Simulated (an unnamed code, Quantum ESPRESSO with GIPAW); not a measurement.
# Working through the 27Al shielding tensor of Al2O3

A GIPAW calculation (PBEsol, plane-wave PAW, Quantum ESPRESSO with GIPAW in a patched development version; no macroscopic shape term) gives this shielding tensor, in ppm and Cartesian axes, for one Al site of Al2O3 (atom 1; AlO5; site symmetry 3m):

```
    527.03        0.00        0.00
      0.00      527.03        0.00
      0.00        0.00      432.70
```

The cell is the R3m form of a database entry, atoms relaxed, static and at 0 K.

**Task.** Find the isotropic shielding, the principal values, span and skew, and the reduced anisotropy and asymmetry.

1. The isotropic value is a third of the trace: (527.03 + 527.03 + 432.70) / 3 = 495.6 ppm.

2. Line positions depend to first order on the symmetric part alone, (σ + σᵀ)/2, which here differs from the tensor by rounding at most. Less the isotropic value it is

```
     31.44        0.00        0.00
      0.00       31.44        0.00
      0.00        0.00      -62.89
```

3. For this traceless matrix D, let p = tr(D²)/6 = 988.7 and q = det(D)/2 = -31087. With φ = arccos(q / p^(3/2)) / 3 = 60.00°, the eigenvalues are 2√p cos(φ + 120°·m): 31.4, 31.4 and -62.9. So σ11 = 432.7, σ22 = 527.0 and σ33 = 527.0 ppm.

4. Span Ω = σ33 − σ11 = 94.3 ppm. Skew κ = 3(σ_iso − σ22)/Ω = -1.00.

5. In the Haeberlen order, zz is the value farthest from σ_iso (432.7), yy the nearest (527.0). The reduced anisotropy is σ_zz − σ_iso = -62.9 ppm and η = (σ_yy − σ_xx)/(σ_zz − σ_iso) = 0.00. η = 0 and κ = ±1 follow from the axis through the site.

6. From the shielding alone, a static powder pattern of a rigid site is 94.3 ppm wide, with its peak 0.0 ppm from the most shielded edge; the quadrupolar coupling of this nucleus reshapes it and can swamp it.

Wall times in the study that this comes from, which may hold more runs than are used here (PBEsol, Al2O3, 5 atoms, k-mesh 7×7×7, cutoff 55 Ry), all on 4 MPI ranks of Intel Xeon Platinum 8488C (Sapphire Rapids), shared host:

| program | run | wall time |
| --- | --- | --- |
| Quantum ESPRESSO's pw.x | SCF | 62 s |
| Quantum ESPRESSO's gipaw.x | NMR shieldings | 6.4 min |

Each time is that of one step. Some steps read the files of earlier runs, which need not all be listed here.

[Banner, clock, file and message-heading lines were taken out of the pw.x and gipaw.x logs.]

[Logs are printed without paths, hosts, clocks, repeated set-up lines and the standing remarks that a program may print on its own settings, such as how far it seeks lower states.]

[Hosts, paths, dates, database ids (printed as entryN), source tags and the programs' standing remarks are cut or masked in the printed files.]

[This study's Quantum ESPRESSO runs used a patched development version (8.0dev).]
